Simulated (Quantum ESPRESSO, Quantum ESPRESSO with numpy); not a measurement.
# AlN under biaxial strain, [001] free, part 3 of 3

How do the gap, the valleys and the masses of AlN change in a film strained to its substrate, grown along [001]? The cell was relaxed beforehand at this level; its volume lies 0.3 % over that of the starting entry.

Quantum ESPRESSO 7.5; DFT PBEsol, scalar-relativistic, plane waves, GBRV ultrasoft pseudopotentials.

So far, gap (eV): step 4 (band edges, strain +0 %) 4.07; step 8 (strain 0.005) 3.97; step 10 (strain -0.01) 4.28; step 12 (strain 0.01) 3.87; step 14 (strain -0.015) 4.38.

The database entry behind the starting cell differs from later determinations by our own check (inner coordinate u about 0.002 short), so it need not match the best structure at ambient conditions.

## 16. Band edges, strain +1.5 %

bands.in

```
&control
  verbosity = 'high'
   calculation = 'bands'
   prefix = 'x'
   outdir = './tmp'
   pseudo_dir = './pseudo'
/
&system
  nbnd = 18
   ibrav = 0
   nat = 4
   ntyp = 2
   ecutwfc = 45.0
   ecutrho = 270.0
   occupations = 'smearing'
   smearing = 'gaussian'
   degauss = 0.001
/
&electrons
  diago_full_acc = .true.
  diago_thr_init = 1.0d-9
   conv_thr = 1.0d-10
   mixing_beta = 0.7
   electron_maxstep = 100
/
ATOMIC_SPECIES
 Al     26.9815  Al.upf
 N      14.0070  N.upf
CELL_PARAMETERS angstrom
     3.161782024    0.000000000    0.000000000
    -1.580891012    2.738183554    0.000000000
     0.000000000    0.000000000    4.941313166
ATOMIC_POSITIONS crystal
 Al     0.333333333   0.666666667  -0.003177083
 Al     0.666666667   0.333333333   0.496822917
 N      0.333333333   0.666666667   0.383177083
 N      0.666666667   0.333333333   0.883177083
K_POINTS crystal
 106
   0.000000000  0.000000000  0.000000000 1
   0.004025706 -0.002012853  0.000000000 1
   0.000000000  0.003486364  0.000000000 1
   0.000000000  0.000000000  0.006291475 1
   0.002846604  0.001041929  0.000000000 1
   0.002846604 -0.003888533  0.000000000 1
   0.002846604 -0.001423302  0.004448745 1
   0.002846604 -0.001423302 -0.004448745 1
      [... 98 more points cut here ...]
```

Launch:

```bash
OMP_NUM_THREADS=1 mpirun -n 4 pw.x -nk 4 -in bands.in > bands.out
```

What it wrote:

```text
[banner, memory and clock lines left out]
Program PWSCF v.7.5

     Atomic positions and unit cell read from directory:
     ./tmp/x.save/

     Message from routine setup:
     using ibrav=0 with symmetry is DISCOURAGED, use correct ibrav instead

     G-vector sticks info

     bravais-lattice index     =            0
     lattice parameter (alat)  =       5.9749  a.u.
     unit-cell volume          =     288.6911 (a.u.)^3
     number of atoms/cell      =            4
     number of atomic types    =            2
     number of electrons       =        16.00
[...]
-8.2828  -6.0425   0.8808   5.7992   5.7997   6.5363   6.5371   6.9392
[...]
20.7919  20.8024

          k = 0.0000 0.0040 0.0000 (  1459 PWs)   bands (ev):

[...]
20.7919  20.8024

          k = 0.0000 0.0000 0.0040 (  1459 PWs)   bands (ev):

[...]
20.8041  20.8041

     [... levels at further points cut ...]
          k = 0.0087-0.0087-0.0087 (  1459 PWs)   bands (ev):

    -8.2808  -6.0434   0.8849   5.7932   5.7982   6.5290   6.5367   6.9339
    10.7228  12.9024  17.2504  17.3546  17.3702  19.3629  19.3695  19.9166
    20.7314  20.7980

     XML data file, pseudopotentials, collected wavefunctions
```

Run time: 4.7 s. Hardware: 4 MPI ranks of Arm Neoverse V2, shared host; peak memory 0.19 GiB; 19 s of CPU time.

Principal masses from central differences at 0.008 and 0.03 1/Å; none where several bands meet, where no mass tensor could be fitted or where the gap at the point is too small for a parabola; 0.04 and 0.08 1/Å away from Γ, extrapolated to zero step, since the plane-wave count jumps with k. Band extrema:

```csv
band,point,k1,k2,k3,valleys in the zone,degeneracy,E - E_VBM (eV),direct gap there (eV),m1 (m_e),m2 (m_e),m3 (m_e),DOS mass of one valley (m_e),conductivity mass (m_e),non-parabolicity (1/eV)
conduction,Γ,0,0,0,1,1,3.772,3.772,0.287,0.287,0.288,0.287,0.287,-
valence,Γ,0,0,0,1,1,0,3.772,0.242,3.43,3.43,1.42,0.635,-
```

The gap is 3.772 eV, -303 meV against the first member of the series.

## 17. Cell, strain -2 %

The cell differs from the one that the last finished run ended in (a 3.162 → 3.053 Å, b 3.162 → 3.053 Å, c 4.941 → 5.045 Å).

relax.in

```
&control
   calculation = 'relax'
   prefix = 'x'
   outdir = './tmp'
   pseudo_dir = './pseudo'
   tprnfor = .true.
   tstress = .true.
   forc_conv_thr = 1.5d-04
   etot_conv_thr = 1.0d-06
   nstep = 40
/
&system
   ibrav = 0
   nat = 4
   ntyp = 2
   ecutwfc = 45.0
   ecutrho = 270.0
   occupations = 'smearing'
   smearing = 'gaussian'
   degauss = 0.001
/
&electrons
   conv_thr = 1.0d-10
   mixing_beta = 0.7
   electron_maxstep = 100
/
&ions
/
ATOMIC_SPECIES
 Al     26.9815  Al.upf
 N      14.0070  N.upf
CELL_PARAMETERS angstrom
     3.052755058    0.000000000    0.000000000
    -1.526377529    2.643763432    0.000000000
     0.000000000    0.000000000    5.045354197
ATOMIC_POSITIONS crystal
 Al     0.333333333   0.666666667  -0.000911579
 Al     0.666666667   0.333333333   0.499088421
 N      0.333333333   0.666666667   0.380911579
 N      0.666666667   0.333333333   0.880911579
K_POINTS automatic
 6 6 4 0 0 0
```

Launch:

```bash
OMP_NUM_THREADS=1 mpirun -n 4 pw.x -nk 4 -in relax.in > relax.out
```

What it wrote:

```text
[banner, memory and clock lines left out]
Program PWSCF v.7.5

     Message from routine setup:
     using ibrav=0 with symmetry is DISCOURAGED, use correct ibrav instead

     G-vector sticks info

     bravais-lattice index     =            0
     lattice parameter (alat)  =       5.7689  a.u.
     unit-cell volume          =     274.7912 (a.u.)^3
     number of atoms/cell      =            4
     number of atomic types    =            2
[...]
(criteria: energy <  1.0E-06 Ry, force <  1.5E-04 Ry/Bohr)

     End of BFGS Geometry Optimization

     Final energy             =     -53.9391069687 Ry

     File ./tmp/x.bfgs deleted, as requested
Begin final coordinates

ATOMIC_POSITIONS (crystal)
[...]
N                0.3333333330        0.6666666670        0.3779891734
N                0.6666666670        0.3333333330        0.8779891734
End final coordinates

     XML data file, charge density, pseudopotentials, collected wavefunctions
[key lines of the parts left out:]
!    total energy              =     -53.93910697 Ry
the Fermi energy is     8.7467 ev
convergence has been achieved in   3 iterations
```

Wall time 6.3 s (4 MPI ranks); peak memory 0.19 GiB; 25 s of CPU time.

With a free strain of +1.15 %, built into this cell, the stress on the free axis is gone.

## 18. Band edges, strain -2 %

bands.in

```
&control
  verbosity = 'high'
   calculation = 'bands'
   prefix = 'x'
   outdir = './tmp'
   pseudo_dir = './pseudo'
/
&system
  nbnd = 18
   ibrav = 0
   nat = 4
   ntyp = 2
   ecutwfc = 45.0
   ecutrho = 270.0
   occupations = 'smearing'
   smearing = 'gaussian'
   degauss = 0.001
/
&electrons
  diago_full_acc = .true.
  diago_thr_init = 1.0d-9
   conv_thr = 1.0d-10
   mixing_beta = 0.7
   electron_maxstep = 100
/
ATOMIC_SPECIES
 Al     26.9815  Al.upf
 N      14.0070  N.upf
CELL_PARAMETERS angstrom
     3.052755058    0.000000000    0.000000000
    -1.526377529    2.643763432    0.000000000
     0.000000000    0.000000000    5.045354197
ATOMIC_POSITIONS crystal
 Al     0.333333333   0.666666667   0.002010827
 Al     0.666666667   0.333333333   0.502010827
 N      0.333333333   0.666666667   0.377989173
 N      0.666666667   0.333333333   0.877989173
K_POINTS crystal
 106
   0.000000000  0.000000000  0.000000000 1
   0.003886888 -0.001943444  0.000000000 1
   0.000000000  0.003366144  0.000000000 1
   0.000000000  0.000000000  0.006423944 1
   0.002748445  0.001006001  0.000000000 1
   0.002748445 -0.003754446  0.000000000 1
   0.002748445 -0.001374223  0.004542415 1
   0.002748445 -0.001374223 -0.004542415 1
      [... 98 more points cut here ...]
```

Launch:

```bash
OMP_NUM_THREADS=1 mpirun -n 4 pw.x -nk 4 -in bands.in > bands.out
```

What it wrote:

```text
[banner, memory and clock lines left out]
Program PWSCF v.7.5

     Atomic positions and unit cell read from directory:
     ./tmp/x.save/

     Message from routine setup:
     using ibrav=0 with symmetry is DISCOURAGED, use correct ibrav instead

     G-vector sticks info

     bravais-lattice index     =            0
     lattice parameter (alat)  =       5.7689  a.u.
     unit-cell volume          =     274.7912 (a.u.)^3
     number of atoms/cell      =            4
     number of atomic types    =            2
     number of electrons       =        16.00
[...]
-8.0631  -5.9057   0.9612   6.5930   6.5935   7.1118   7.1857   7.1864
[...]
22.0212  22.0301

          k = 0.0000 0.0039 0.0000 (  1391 PWs)   bands (ev):

[...]
22.0212  22.0301

          k = 0.0000 0.0000 0.0039 (  1395 PWs)   bands (ev):

[...]
22.0317  22.0317

     [... levels at further points cut ...]
          k = 0.0084-0.0084-0.0084 (  1395 PWs)   bands (ev):

    -8.0611  -5.9065   0.9655   6.5869   6.5919   7.1062   7.1791   7.1859
    11.6020  14.3460  17.7660  18.7651  18.7821  19.8402  20.6880  20.6952
    21.9608  22.0253

     XML data file, pseudopotentials, collected wavefunctions
```

It took 5.1 s on 4 MPI ranks; peak memory 0.19 GiB; 20 s of CPU time.

Principal masses from central differences at 0.008 and 0.03 1/Å; none where several bands meet, where no mass tensor could be fitted or where the gap at the point is too small for a parabola; 0.04 and 0.08 1/Å away from Γ, extrapolated to zero step, since the plane-wave count jumps with k. Band extrema:

```csv
band,point,k1,k2,k3,valleys in the zone,degeneracy,E - E_VBM (eV),direct gap there (eV),m1 (m_e),m2 (m_e),m3 (m_e),DOS mass of one valley (m_e),conductivity mass (m_e),non-parabolicity (1/eV)
conduction,Γ,0,0,0,1,1,4.404,4.404,0.28,0.319,0.319,0.306,0.305,-
valence,Γ,0,0,0,1,2,0,4.404,-,-,-,-,-,-
```

The gap is 4.404 eV, +330 meV against the first member of the series.

## 19. Cell, strain +2 %

The cell differs from the one that the last finished run ended in (a 3.053 → 3.177 Å, b 3.053 → 3.177 Å, c 5.045 → 4.925 Å).

Edit relax.in of step 17 so:

```diff
@@ -32,5 +32,5 @@
 CELL_PARAMETERS angstrom
-     3.052755058    0.000000000    0.000000000
-    -1.526377529    2.643763432    0.000000000
-     0.000000000    0.000000000    5.045354197
+     3.177357305    0.000000000    0.000000000
+    -1.588678652    2.751672143    0.000000000
+     0.000000000    0.000000000    4.924634770
 ATOMIC_POSITIONS crystal
```

Launch:

```bash
OMP_NUM_THREADS=1 mpirun -n 4 pw.x -nk 4 -in relax.in > relax.out
```

What it wrote:

```text
[banner, memory and clock lines left out]
Program PWSCF v.7.5

     Message from routine setup:
     using ibrav=0 with symmetry is DISCOURAGED, use correct ibrav instead

     G-vector sticks info

     bravais-lattice index     =            0
     lattice parameter (alat)  =       6.0043  a.u.
     unit-cell volume          =     290.5584 (a.u.)^3
     number of atoms/cell      =            4
     number of atomic types    =            2
[...]
(criteria: energy <  1.0E-06 Ry, force <  1.5E-04 Ry/Bohr)

     End of BFGS Geometry Optimization

     Final energy             =     -53.9395002836 Ry

     File ./tmp/x.bfgs deleted, as requested
Begin final coordinates

ATOMIC_POSITIONS (crystal)
[...]
N                0.3333333330        0.6666666670        0.3839598366
N                0.6666666670        0.3333333330        0.8839598366
End final coordinates

     XML data file, charge density, pseudopotentials, collected wavefunctions
[key lines of the parts left out:]
!    total energy              =     -53.93950028 Ry
the Fermi energy is     7.6662 ev
convergence has been achieved in   4 iterations
```

Wall time 6.4 s (4 MPI ranks); peak memory 0.19 GiB; 25 s of CPU time.

With a free strain of -1.27 %, built into this cell, the stress on the free axis is gone.

## 20. Band edges, strain +2 %

bands.in

```
&control
  verbosity = 'high'
   calculation = 'bands'
   prefix = 'x'
   outdir = './tmp'
   pseudo_dir = './pseudo'
/
&system
  nbnd = 18
   ibrav = 0
   nat = 4
   ntyp = 2
   ecutwfc = 45.0
   ecutrho = 270.0
   occupations = 'smearing'
   smearing = 'gaussian'
   degauss = 0.001
/
&electrons
  diago_full_acc = .true.
  diago_thr_init = 1.0d-9
   conv_thr = 1.0d-10
   mixing_beta = 0.7
   electron_maxstep = 100
/
ATOMIC_SPECIES
 Al     26.9815  Al.upf
 N      14.0070  N.upf
CELL_PARAMETERS angstrom
     3.177357305    0.000000000    0.000000000
    -1.588678652    2.751672143    0.000000000
     0.000000000    0.000000000    4.924634770
ATOMIC_POSITIONS crystal
 Al     0.333333333   0.666666667  -0.003959837
 Al     0.666666667   0.333333333   0.496040163
 N      0.333333333   0.666666667   0.383959837
 N      0.666666667   0.333333333   0.883959837
K_POINTS crystal
 106
   0.000000000  0.000000000  0.000000000 1
   0.004045537 -0.002022768  0.000000000 1
   0.000000000  0.003503538  0.000000000 1
   0.000000000  0.000000000  0.006270240 1
   0.002860627  0.001047062  0.000000000 1
   0.002860627 -0.003907689  0.000000000 1
   0.002860627 -0.001430313  0.004433729 1
   0.002860627 -0.001430313 -0.004433729 1
      [... 98 more points cut here ...]
```

Launch:

```bash
OMP_NUM_THREADS=1 mpirun -n 4 pw.x -nk 4 -in bands.in > bands.out
```

What it wrote:

```text
[banner, memory and clock lines left out]
Program PWSCF v.7.5

     Atomic positions and unit cell read from directory:
     ./tmp/x.save/

     Message from routine setup:
     using ibrav=0 with symmetry is DISCOURAGED, use correct ibrav instead

     G-vector sticks info

     bravais-lattice index     =            0
     lattice parameter (alat)  =       6.0043  a.u.
     unit-cell volume          =     290.5584 (a.u.)^3
     number of atoms/cell      =            4
     number of atomic types    =            2
     number of electrons       =        16.00
[...]
-8.3100  -6.0546   0.8735   5.6975   5.6980   6.4577   6.4586   6.9183
[...]
20.6319  20.6427

          k = 0.0000 0.0040 0.0000 (  1475 PWs)   bands (ev):

[...]
20.6319  20.6426

          k = 0.0000 0.0000 0.0040 (  1471 PWs)   bands (ev):

[...]
20.6443  20.6443

     [... levels at further points cut ...]
          k = 0.0088-0.0088-0.0088 (  1471 PWs)   bands (ev):

    -8.3080  -6.0555   0.8776   5.6916   5.6965   6.4504   6.4581   6.9130
    10.6026  12.7137  17.1689  17.1843  17.1900  19.1928  19.1993  19.9555
    20.5730  20.6383

     XML data file, pseudopotentials, collected wavefunctions
```

Wall time 4.8 s (4 MPI ranks); peak memory 0.19 GiB.

Principal masses from central differences at 0.008 and 0.03 1/Å; none where several bands meet, where no mass tensor could be fitted or where the gap at the point is too small for a parabola; 0.04 and 0.08 1/Å away from Γ, extrapolated to zero step, since the plane-wave count jumps with k. Band extrema:

```
      band  point  k1  k2  k3  valleys in the zone  degeneracy  E - E_VBM (eV)  direct gap there (eV)  m1 (m_e)  m2 (m_e)  m3 (m_e)  DOS mass of one valley (m_e)  conductivity mass (m_e)  non-parabolicity (1/eV)
conduction      Γ   0   0   0                    1           1           3.672                  3.672     0.283     0.283     0.287                         0.284                    0.284                        -
   valence      Γ   0   0   0                    1           1               0                  3.672     0.243      3.21      3.23                          1.36                    0.632                        -
```

The gap is 3.672 eV, -402 meV against the first member of the series.

## 21. The series

This step: DFT PBEsol, scalar-relativistic, plane waves, GBRV ultrasoft pseudopotentials (Quantum ESPRESSO with numpy post-processing).

In-plane strain imposed, axis 001 free. Series, by row:

| imposed strain | strain of the first free axis | strain of the second free axis | pressure (GPa) | volume (Å³/atom) | gap (eV) | VBM | CBM | electron conductivity mass (m_e) | hole conductivity mass (m_e) | next valence level below the top (eV) | next conduction valley above the bottom (eV) |
| --- | --- | --- | --- | --- | --- | --- | --- | --- | --- | --- | --- |
| -0.02 | 0.01145 | - | 6.54 | 10.18 | 4.404 | Γ | Γ | 0.305 | 2.72 | 0.0745 | - |
| -0.015 | 0.00865 | - | 4.81 | 10.26 | 4.379 | Γ | Γ | 0.303 | - | 0.0023 | - |
| -0.01 | 0.00584 | - | 3.14 | 10.33 | 4.277 | Γ | Γ | 0.3 | 0.676 | 0.0757 | - |
| -0.005 | 0.003 | - | 1.53 | 10.41 | 4.176 | Γ | Γ | 0.297 | 0.659 | - | - |
| 0 | 0 | - | 0 | 10.48 | 4.074 | Γ | Γ | 0.295 | 0.651 | - | 0.7222 |
| 0.005 | -0.003 | - | -1.49 | 10.55 | 3.973 | Γ | Γ | 0.292 | 0.645 | - | - |
| 0.01 | -0.00613 | - | -2.9 | 10.62 | 3.872 | Γ | Γ | 0.29 | 0.643 | - | - |
| 0.015 | -0.00941 | - | -4.25 | 10.7 | 3.772 | Γ | Γ | 0.287 | 0.635 | - | - |
| 0.02 | -0.01275 | - | -5.54 | 10.76 | 3.672 | Γ | Γ | 0.284 | 0.632 | - | - |

## 22. Results

* strain -2 %: gap 4.404 eV, electron conductivity mass 0.305 mₑ
* strain -1.5 %: gap 4.379 eV, electron conductivity mass 0.303 mₑ
* strain -1 %: gap 4.277 eV, electron conductivity mass 0.3 mₑ
* strain -0.5 %: gap 4.176 eV, electron conductivity mass 0.297 mₑ
* strain +0 %: gap 4.074 eV, electron conductivity mass 0.295 mₑ
* strain +0.5 %: gap 3.973 eV, electron conductivity mass 0.292 mₑ
* strain +1 %: gap 3.872 eV, electron conductivity mass 0.29 mₑ
* strain +1.5 %: gap 3.772 eV, electron conductivity mass 0.287 mₑ
* strain +2 %: gap 3.672 eV, electron conductivity mass 0.284 mₑ

Under compression the gap changes by +173 meV for each per cent of compression (line through 5 points, worst residual 30 meV). Under tension the gap changes by -201 meV for each per cent of tension (line through 5 points, worst residual 1 meV). At small strain the free axis responds with -0.60 times the imposed strain, which is −2C13/C33 for this axis. The structure type is kept, and no dislocations or phase changes relieve the strain. Valleys keep the names that they have in the unstrained crystal. Masses in the series are curvatures where the edge is a single band and thermal averages where it is degenerate or crowded, so they are not all alike in kind. Semilocal functionals usually give gaps that are too small, and light masses that are too light along with them.

[Launcher and loader lines and one remark on files are left out of these logs.]

[Logs are printed without paths, hosts, clocks, repeated set-up lines and the standing remarks that a program may print on its own settings, such as how far it seeks lower states.]

[Hosts, paths, dates, database ids (printed as entryN), source tags and the programs' standing remarks are cut or masked in the printed files.]
